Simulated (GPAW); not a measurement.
An input for GPAW 26.7.0 (CsCaF3 (Pm-3m)):

```python
import json
import numpy as np
from gpaw.mpi import world
from gpaw.response.g0w0 import G0W0

gw = G0W0('full.gpw',
    filename='gw',
    kpts=[0, 3],
    bands=(18, 22),
    ecut=130.0,
    integrate_gamma='WS',
    ppa=True,
    ecut_extrapolation=True)
gw.calculate()
res = {mode: {k: v for k, v in r.items() if k != 'sigma_eskwn'}
       for mode, r in gw.all_results.items()}

if world.rank == 0:
    with open('result.json', 'w') as f:
        json.dump(res, f, default=lambda x: x.tolist())
```

```sh
mpirun -n 4 gpaw python run.py
```

The stored states that it reads are on a 2×2×2 mesh. The structure is cubic, space group Pm-3m (No. 221). The conventional cell has a = 4.521 Å, b = 4.521 Å, c = 4.521 Å, α = 90.00°, β = 90.00°, γ = 90.00°. Nearest to Cs lie 12 F at 3.20 Å. Nearest to Ca lie 6 F at 2.26 Å. Nearest to F lie 2 Ca at 2.26 Å and 4 Cs at 3.20 Å. Farther neighbours and most contacts between anions are not listed.

Question: How long will it take on 4 MPI ranks of Arm Neoverse V1, shared host, and how much memory?

It took 64 s; on shared hardware allow 32 s to 2.1 min. Peak host memory was 1.8 GiB.

The screening grows as filled bands × empty bands × pairs of k points, times the square of the screening basis for the matrix.

[Paths, hosts, dates, memory and timing lines, banners, echoed tables and standing remarks are left out of the program output.]

[Logs are printed without paths, hosts, clocks, repeated set-up lines and the standing remarks that a program may print on its own settings, such as how far it seeks lower states.]

[Runs of the session that timed out or met a known fault of the program may be left out.]

[Hosts, paths, dates, database ids (printed as entryN), source tags and the programs' standing remarks are cut or masked in the printed files.]
